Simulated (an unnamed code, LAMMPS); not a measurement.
# A ladder of settings on glassy 57SiO2-36ZnO-7P2O5 (mol %) (128 atoms)

Aim: see how far forces, energy, pressure and gap of glassy 57SiO2-36ZnO-7P2O5 (mol %) (128 atoms) move when the settings change, and what each change costs. A setting counts as converged where the r.m.s. difference of forces stays under 1 % of the r.m.s. force.

Program: the unnamed code. Level of theory: Kohn-Sham DFT, PBE, PAW (set soft_2), plane waves. Results are calculated unless marked as measured.

Most raw output is cut from this account.

### 1. The structure

The cell holds 128 atoms: 25 Si, 16 Zn, 6 P and 81 O. Its edges and angles: a = 12.070 Å, b = 12.070 Å, c = 12.070 Å, α = 90.0°, β = 90.0°, γ = 90.0°. 128 atoms (25 Si, 16 Zn, 6 P, 81 O) placed at random at 2.93 g/cm³, melted at 4000 K for 10 ps at fixed volume with the Morse and Coulomb pair potential with partial charges (Pedone, Malavasi, Menziani, Cormack and Segre, J. Phys. Chem. B 110, 11780 (2006)). Quenched from 4000 K to 300 K at 25 K/ps and fixed volume, held 10 ps at zero pressure.

Before any run, some limits are plain. The quench rate of 25 K/ps far exceeds what a furnace or splat quench reaches, so expect more defects and frozen-in strain than in a real sample. The starting topology of bonds comes from the classical model, and needn't be the one that DFT or experiment would give. Only the Γ point is sampled, in a cell whose shortest periodic width is 12 Å.

### 2. Making the structure

A classical potential makes the cell, at a small fraction of what the same run would cost in DFT.

This step: classical MD, Morse and Coulomb pair potential with partial charges (Pedone, Malavasi, Menziani, Cormack and Segre, J. Phys. Chem. B 110, 11780 (2006)) (LAMMPS 22 Jul 2025 - Update 4).

Input file in.lmp:

```
# melt-quench of Si25Zn16P6O81
units metal
atom_style charge
boundary p p p
region box block 0 12.2356 0 12.2356 0 12.2356
create_box 4 box
mass 1 28.0850   # Si
mass 2 65.3800   # Zn
mass 3 30.9738   # P
mass 4 15.9990   # O
create_atoms 1 random 25 755354 NULL overlap 1.5 maxtry 2000
create_atoms 2 random 16 755361 NULL overlap 1.5 maxtry 2000
create_atoms 3 random 6 755368 NULL overlap 1.5 maxtry 2000
create_atoms 4 random 81 755375 NULL overlap 1.5 maxtry 2000
pair_style hybrid/overlay pedone 5.5 coul/long 8.0
pair_coeff * * coul/long
pair_coeff 1 4 pedone 0.340554 2.006700 2.100000 1   # Si-O
pair_coeff 2 4 pedone 0.001221 3.150679 2.851850 1   # Zn-O
pair_coeff 3 4 pedone 0.831326 2.585833 1.800790 1   # P-O
pair_coeff 4 4 pedone 0.042395 1.379316 3.618701 22   # O-O
set type 1 charge 2.4
set type 2 charge 1.2
set type 3 charge 3
set type 4 charge -1.2
kspace_style pppm 1.0e-4
neigh_modify delay 0 every 1 check yes
thermo_style custom step time temp pe press density
thermo_modify norm yes
timestep 0.002
thermo 100
min_style cg
minimize 1e-4 1e-4 200 2000
reset_timestep 0
velocity all create 4000 755355 mom yes dist gaussian
# [... 11 lines left out ...]
fix md all nvt temp 4000 300 0.2
run 74000 post no
unfix md
thermo 1666
fix md all npt temp 300 300 0.2 iso 0 0 2
run 5000 post no
unfix md
write_dump all custom glass.dump id type xs ys zs modify sort id
```

The run is started by

```sh
lmp -in in.lmp -log none -nocite
```

### 3. Plane-wave single point

This run is the reference for what follows, at a cutoff of 420 eV.

Input file input.yaml:

```yaml
crystal:
  lattice:
    - [12.06968, 0.0, 0.0]
    - [0.0, 12.06968, 0.0]
    - [0.0, 0.0, 12.06968]
  atoms:
    - { symbol: Si, position: [0.94396, 0.54834, 0.52642] }
    - { symbol: Si, position: [0.45441, 0.19107, 0.45244] }
    - { symbol: Si, position: [0.79898, 0.83368, 0.96949] }
    - { symbol: Si, position: [0.92209, 0.79594, 0.44836] }
    - { symbol: Si, position: [0.18035, 0.78526, 0.47698] }
    - { symbol: Si, position: [0.63432, 0.20199, 0.26824] }
    - { symbol: Si, position: [0.55773, 0.32236, 0.65085] }
    - { symbol: Si, position: [0.69785, 0.10037, 0.71295] }
    - { symbol: Si, position: [0.50209, 0.92524, 0.74958] }
    - { symbol: Si, position: [0.10642, 0.21147, 0.08885] }
    - { symbol: Si, position: [0.102, 0.09529, 0.70161] }
    - { symbol: Si, position: [0.32645, 0.09836, 0.83241] }
    - { symbol: Si, position: [0.51894, 0.08378, 0.09173] }
    - { symbol: Si, position: [0.03225, 0.88849, 0.85883] }
    - { symbol: Si, position: [0.86576, 0.48268, 0.08638] }
    - { symbol: Si, position: [0.4772, 0.52147, 0.79494] }
    - { symbol: Si, position: [0.03106, 0.29687, 0.83487] }
    - { symbol: Si, position: [0.15098, 0.53928, 0.36774] }
    - { symbol: Si, position: [0.20001, 0.97634, 0.04267] }
    - { symbol: Si, position: [0.18267, 0.73712, 0.73726] }
    - { symbol: Si, position: [0.08405, 0.11389, 0.44611] }
    - { symbol: Si, position: [0.13162, 0.485, 0.69629] }
    - { symbol: Si, position: [0.8575, 0.23414, 0.15379] }
    - { symbol: Si, position: [0.92567, 0.79803, 0.18908] }
    - { symbol: Si, position: [0.73235, 0.08214, 0.96587] }
    - { symbol: Zn, position: [0.70289, 0.88432, 0.58269] }
    - { symbol: Zn, position: [0.2627, 0.95746, 0.30765] }
    - { symbol: Zn, position: [0.30452, 0.34821, 0.26513] }
    - { symbol: Zn, position: [0.68215, 0.56629, 0.2623] }
    - { symbol: Zn, position: [0.8278, 0.13992, 0.47094] }
    - { symbol: Zn, position: [0.30664, 0.66192, 0.9304] }
    - { symbol: Zn, position: [0.34704, 0.2633, 0.02745] }
    [... 90 atom lines left out ...]
    - { symbol: O, position: [0.83125, 0.8751, 0.496] }
    - { symbol: O, position: [0.59806, 0.11723, 0.99023] }
    - { symbol: O, position: [0.09692, 0.06868, 0.5712] }
    - { symbol: O, position: [0.5946, 0.77569, 0.04372] }
    - { symbol: O, position: [0.37484, 0.52744, 0.87775] }
    - { symbol: O, position: [0.81669, 0.49262, 0.96277] }
kpoints:
  mp_grid: { grid: [1, 1, 1] }
hamiltonian:
  xc: pbe
scf:
  occupations: { method: fixed }
output:
  forces: true
  stress: true
  populations: true
  dos:
    method: { smearing: { sigma: 0.08 } }
    de: 0.1
    projected: { site_lists: { O: [O], P: [P], Si: [Si], Zn: [Zn] } }
  eigenvalues: true
  write_density: true
  write_potential: true
  volumetric_format: npy
```

The run is started by

```sh
dft run input.yaml --threads 4 --pin off --max-ram 8192MiB --backend cpu --events-out ev --progress --plain --runs-dir out
```

Run time: 76 s. Hardware: 4 threads of AMD EPYC 7R43, shared host; peak memory 2.7 GiB.

The program notes that the exchange-correlation potential is rough where the density is thin.

Numbers from this run:

| Property | Result |
| --- | --- |
| free energy | -119575.2433 eV |
| free energy per atom | -934.1816 eV/atom |
| SCF cycles | 10 |
| pressure | 4.273 GPa |
| r.m.s. force component | 1.331 eV/Å |
| longest force | 5.218 eV/Å |
| Fermi energy | 3.751 eV |
| gap (highest filled to lowest empty level) | 2.459 eV |
| spilling of the projection | 0.0124 |

The r.m.s. force component of 1.3 eV/Å and the pressure of 4.3 GPa set the scale for the differences below.

### 4. Cutoff 350 eV

The basis is cut, and this run measures the price in accuracy. It goes from 420 to 350 eV.

input.yaml, as its differences from that of step 3:

```diff
@@ -22,4 +22,3 @@
   eigenvalues: true
-  write_density: true
-  write_potential: true
-  volumetric_format: npy
+basis:
+  ecutwfc: "350 eV"
```

Wall time 50 s (4 threads); peak memory 2.1 GiB; 3 min of CPU time.

The program notes that the cutoff lies under the one recommended for these potentials.

Forces differ from the reference by 10 meV/Å r.m.s., 0.77 % of their size, within a tolerance of 1 %; the energy by +59 meV/atom, the pressure by -0.11 GPa and the gap by -0.0084 eV.

### 5. Cutoff 200 eV

The basis is cut, and this run measures the price in accuracy. It goes from 420 to 200 eV.

input.yaml, as its differences from that of step 4:

```diff
@@ -18,3 +18,3 @@
   dos:
-    method: { smearing: { sigma: 0.08 } }
+    method: { smearing: { sigma: 0.1 } }
     de: 0.1
@@ -23,2 +23,2 @@
 basis:
-  ecutwfc: "350 eV"
+  ecutwfc: "200 eV"
```

Elapsed: 32 s, on 4 threads; peak memory 1.2 GiB; 1.9 min of CPU time.

Forces differ from the reference by 569 meV/Å r.m.s., 43 % of their size, far over a tolerance of 1 %; the energy by +5353 meV/atom, the pressure by +3.5 GPa and the gap by -0.33 eV. The setting is coarser than the default on purpose.

### 6. Functional r2SCAN (500 eV)

The meta-GGA r2SCAN uses the kinetic energy density as well as the density and its gradient. Besides, the cutoff goes from 420 to 500 eV.

This step: Kohn-Sham DFT, r2SCAN, PAW (set soft_2), plane waves (unnamed code).

input.yaml, the sections that differ from step 5:

```yaml
hamiltonian:
  xc: r2scan
output:
  forces: true
  stress: true
  populations: true
  dos:
    method: { smearing: { sigma: 0.15 } }
    de: 0.1
    projected: { site_lists: { O: [O], P: [P], Si: [Si], Zn: [Zn] } }
  eigenvalues: true
# crystal, kpoints, scf: as in step 5
# basis: removed
```

It took 2.2 min on 4 threads; peak memory 5.2 GiB; 8.4 min of CPU time.

Forces differ from the reference by 143 meV/Å r.m.s., 11 % of their size; the pressure by -5.0 GPa and the gap by +0.52 eV. It took 2.2 min and 11 cycles; the reference's time can't be set against it, since the two runs asked for unlike analyses.

### 7. RPW86 exchange with PBE correlation+rVV10

The model changes to rPW86 exchange with PBE correlation+rVV10: the semilocal functional is swapped along with the treatment of dispersion, so the differences belong to both.

This step: Kohn-Sham DFT, rPW86 exchange with PBE correlation+rVV10, PAW (set soft_2), plane waves (unnamed code).

input.yaml, as its differences from that of step 6:

```diff
@@ -10,3 +10,4 @@
 hamiltonian:
-  xc: r2scan
+  xc: { exchange: rpw86, correlation: pbe }
+  dispersion: rvv10
 scf:
@@ -16,3 +17,3 @@
   stress: true
-  populations: true
+  populations: intrinsic
   dos:
```

Elapsed: 99 s, on 4 threads; peak memory 3.3 GiB.

Keys that differ from the reference: hamiltonian.dispersion = "rvv10", hamiltonian.xc removed, hamiltonian.xc.correlation = "pbe" and hamiltonian.xc.exchange = "rpw86".

Forces differ from the reference by 73 meV/Å r.m.s., 5.5 % of their size; the pressure by -0.097 GPa and the gap by -0.21 eV.

### 8. With scf.occupations.method = "gaussian" and scf.occupations.width = 0.01

Changed here: scf.occupations.method = "gaussian" and scf.occupations.width = 0.01.

This step: Kohn-Sham DFT, PBE, PAW (set soft_2), plane waves (unnamed code).

input.yaml, the sections that differ from step 7:

```yaml
hamiltonian:
  xc: pbe
scf:
  occupations: { method: gaussian, width: 0.01 }
output:
  forces: true
  stress: true
  populations: true
  dos:
    method: { smearing: { sigma: 0.08 } }
    de: 0.1
    projected: { site_lists: { O: [O], P: [P], Si: [Si], Zn: [Zn] } }
  eigenvalues: true
# crystal, kpoints: as in step 7
```

The job ended after 63 s (4 threads; peak memory 2.7 GiB; 3.8 min of CPU time).

Forces differ from the reference by 0.002 meV/Å r.m.s., 1.0e-4 % of their size.

### 9. The ladder side by side

Differences are against the plane-wave reference (Kohn-Sham DFT, PBE, PAW (set soft_2), plane waves), whose r.m.s. force component is 1.33 eV/Å. Energies are set beside the reference only for runs with its functional, potentials and electron count. The program adds a Pulay correction for the finite basis to its stress, so pressure follows the cutoff otherwise than in a code without one. Times are for 4 threads of AMD EPYC 7R43, shared host. The reference's time includes grids, which some other runs skip.

```csv
run,"Δ force, r.m.s. (meV/Å)",share of r.m.s. force (%),Δ energy (meV/atom),Δ pressure (GPa),Δ gap (eV),cycles,time,host memory (GiB)
reference,-,-,-,-,-,10,76 s,2.7
cutoff 350 eV,10.3,0.775,59.5,-0.111,-0.0084,10,50 s,2.1
cutoff 200 eV,569,42.7,5353,3.47,-0.326,12,32 s,1.2
functional r2SCAN (500 eV),143,10.8,-,-5.00,0.516,11,2.2 min,5.2
rPW86 exchange with PBE correlation+rVV10,72.8,5.47,-,-0.0969,-0.213,12,99 s,3.3
scf.occupations.method = "gaussian" and scf.occupations.width = 0.01,0.002,1.0e-4,0,0,0,10,63 s,2.7
```

### 10. What the reference run shows

The comparisons rest on this run, so its electronic structure is set out here.

Neighbours are counted within 2.12 Å (O-Si), 2.50 Å (O-Zn), 1.98 Å (O-P).

Length of the force by element and coordination:

```csv
element,coordination,atoms,mean length of the force (eV/Å),spread,least,most
O,all,81,1.84,1.03,0.415,4.47
O,2,57,1.71,0.935,0.415,4.36
O,3,23,2.21,1.16,0.468,4.47
O,4,1,0.915,0,0.915,0.915
P,all,6,2.06,0.781,1.26,3.71
Si,all,25,3.15,1.04,1.01,5.22
Zn,all,16,0.871,0.437,0.344,2.03
Zn,3,3,0.958,0.368,0.477,1.37
Zn,4,11,0.856,0.470,0.344,2.03
Zn,5,2,0.826,0.305,0.521,1.13
```

Löwdin charges by element and coordination (they lack the spilled electrons, 0.078 e an atom on average):

```csv
element,coordination,atoms,mean charge (e),spread,least,most
O,all,81,-0.881,0.0969,-1.23,-0.753
O,2,57,-0.846,0.0773,-1.01,-0.753
O,3,23,-0.961,0.0909,-1.23,-0.807
O,4,1,-0.995,0,-0.995,-0.995
P,all,6,2.24,0.0166,2.22,2.26
Si,all,25,1.75,0.0379,1.67,1.82
Zn,all,16,1.50,0.0157,1.48,1.52
Zn,3,3,1.50,0.0129,1.48,1.51
Zn,4,11,1.50,0.0159,1.48,1.52
Zn,5,2,1.52,0.0033,1.52,1.52
```

States in the cell by windows of 1 eV, zero at the Fermi level; the larger projections on atomic orbitals stand beside the total:

```csv
from (eV),to (eV),total,O p,Zn d
-14,-12,0.0,0.0,0.0
-12,-11,6.0,3.7,0.0
-11,-10,9.5,6.2,0.1
-10,-9,15.6,10.5,0.2
-9,-8,23.0,15.8,0.9
-8,-7,36.6,24.3,4.3
-7,-6,70.8,36.5,25.0
-6,-5,101.6,30.7,65.0
-5,-4,98.1,51.4,38.0
-4,-3,86.5,65.7,12.9
-3,-2,89.5,76.9,6.9
-2,-1,76.7,69.2,4.1
-1,0,31.6,28.9,1.6
0,1,0.6,0.5,0.0
1,2,0.0,0.0,0.0
2,3,2.0,0.1,0.0
3,4,10.4,1.5,0.1
4,5,10.6,1.5,0.0
```

The curve was stored every 0.100 eV, coarse against its broadening of 0.08 eV, so these counts are rough.

With fixed occupations the program's Fermi level is the highest filled level; weight inside the gap is the broadening of levels at its edges.

Between -23 and -14 eV lie 162 more states.

The levels nearest the highest filled one (over half full), pooled over k-points and spins:

```csv
level less the highest filled one (eV),occupation
-0.455,2
-0.324,2
-0.303,2
-0.210,2
-0.114,2
0,2
2.46,0
3.20,0
3.42,0
3.53,0
3.67,0
3.83,0
```

Valence density in the ab plane at fractional z = 0.469, with atoms of Si and Zn and P and O within 0.2 Å of it. It is the smooth field of the valence electrons, not physical close to the nuclei.

Values in units of 1e0 e/Å³, 13 rows by 16 columns, each cell a mean:
```
0.1 0.1 0.0 0.1 0.3 0.3 1.7 0.6 0.1 0.0 0.0 0.0 0.2 0.5 0.1 0.0
1.4 1.6 0.3 0.9 2.8 0.8 1.0 0.7 0.7 0.1 0.0 0.1 1.0 3.5 0.9 0.2
1.8 2.1 0.4 0.4 0.8 0.2 0.1 0.4 0.8 0.2 0.0 0.0 0.2 0.8 0.4 0.4
0.2 0.2 0.5 0.5 0.1 0.1 1.1 1.1 0.2 0.0 0.0 0.0 0.0 0.1 0.9 0.9
0.1 0.1 0.6 0.6 0.1 0.2 3.1 3.0 0.2 0.0 0.0 0.0 0.0 0.1 1.0 1.0
0.8 0.4 0.2 0.1 0.1 0.3 0.4 0.2 0.0 0.0 0.0 0.0 0.1 0.2 0.3 0.4
1.3 0.6 0.1 0.2 0.3 0.2 0.1 0.0 0.0 0.0 0.1 0.3 0.6 0.9 0.3 0.4
0.1 0.1 0.1 0.4 0.4 0.1 0.0 0.0 0.0 0.1 0.3 0.4 0.6 0.4 0.1 0.0
0.0 0.2 0.4 4.1 2.6 0.2 0.1 0.1 0.0 0.0 0.1 0.7 3.1 1.2 0.1 0.0
0.2 2.9 3.1 0.7 0.4 0.3 0.3 0.3 0.2 0.1 0.0 0.4 3.2 1.4 0.1 0.0
0.2 1.4 1.3 0.2 0.0 0.1 0.3 0.3 0.3 0.2 0.1 0.1 1.3 6.4 0.5 0.1
0.4 0.2 0.2 0.1 0.0 0.2 2.6 2.1 0.2 0.0 0.0 0.1 1.7 9.9 0.7 0.5
0.1 0.2 0.1 0.0 0.0 0.2 1.7 1.3 0.1 0.0 0.0 0.0 0.1 0.1 0.1 0.1
```
Columns run along a (12.1 Å), rows up along b (12.1 Å). Atoms in or near the plane, at fractional coordinates: Si at (0.45, 0.19), Si at (0.18, 0.79), Zn at (0.83, 0.14), P at (0.74, 0.41), O at (0.43, 0.66), O at (0.79, 0.30), O at (0.12, 0.24).

Electrostatic potential energy in the ab plane at fractional z = 0.469, with atoms of Si and Zn and P and O within 0.2 Å of it. With pseudopotentials it is smooth inside the atoms' cores, unlike the true potential.

Values in eV, 13 rows by 16 columns, each cell a mean:
```
 10   9   9   9   7   0 -19  -6   8   9   8   8   9   7  10  10
 -5  -7   0  -5 -24  -2 -12  -4   2   9   8   7   0 -28  -8  -1
-11 -16 -34 -35  -5   8   7   5   2   9   9   9   9  -4 -37 -30
  7   5 -13 -14   5   9  -2  -4   6   9  10  10  10   6 -13  -9
  8   9   5   4   8   7 -22 -20   8   9  10  10  10   9  -3  -3
 -1   5   5   6   5  -3   1   7   9  10  10   9   9   6  -7 -15
 -6   4   5   6   6   1   3   7   9  10   7  -4  -4  -2  -1  -5
 10   9   7   0   1   6   8   9   9   9  -2 -40 -34   2   8   8
 10  10   2 -26 -21   5   9   9   9   9   5 -13 -31  -3  10  10
 10 -17 -22  -4  -2   6  -1 -12   1   8   9   6 -21  -5   9  10
  1 -19  -8   9   9   7 -19 -41 -12   7   9   7 -10 -24  -3   7
-15 -41 -13   7  10   9 -19 -19   5   9   9   6 -14 -29  -6   5
  4  -4   4   9   9   8  -9  -4   9   9   9   8   6   5   8   9
```
Columns run along a (12.1 Å; values clipped at the 3rd and 97th percentile), rows up along b (12.1 Å). Atoms in or near the plane, at fractional coordinates: Si at (0.45, 0.19), Si at (0.18, 0.79), Zn at (0.83, 0.14), P at (0.74, 0.41), O at (0.43, 0.66), O at (0.79, 0.30), O at (0.12, 0.24).

Mean Löwdin charges: O -0.88, P +2.24, Si +1.75, Zn +1.50 e (they miss 1.2 % of the electrons, so they add up to more than the cell's charge).

[end of part 1 of 2]

[Logs are printed without paths, hosts, clocks, repeated set-up lines and the standing remarks that a program may print on its own settings, such as how far it seeks lower states.]

[Hosts, paths, dates, database ids (printed as entryN), source tags and the programs' standing remarks are cut or masked in the printed files.]
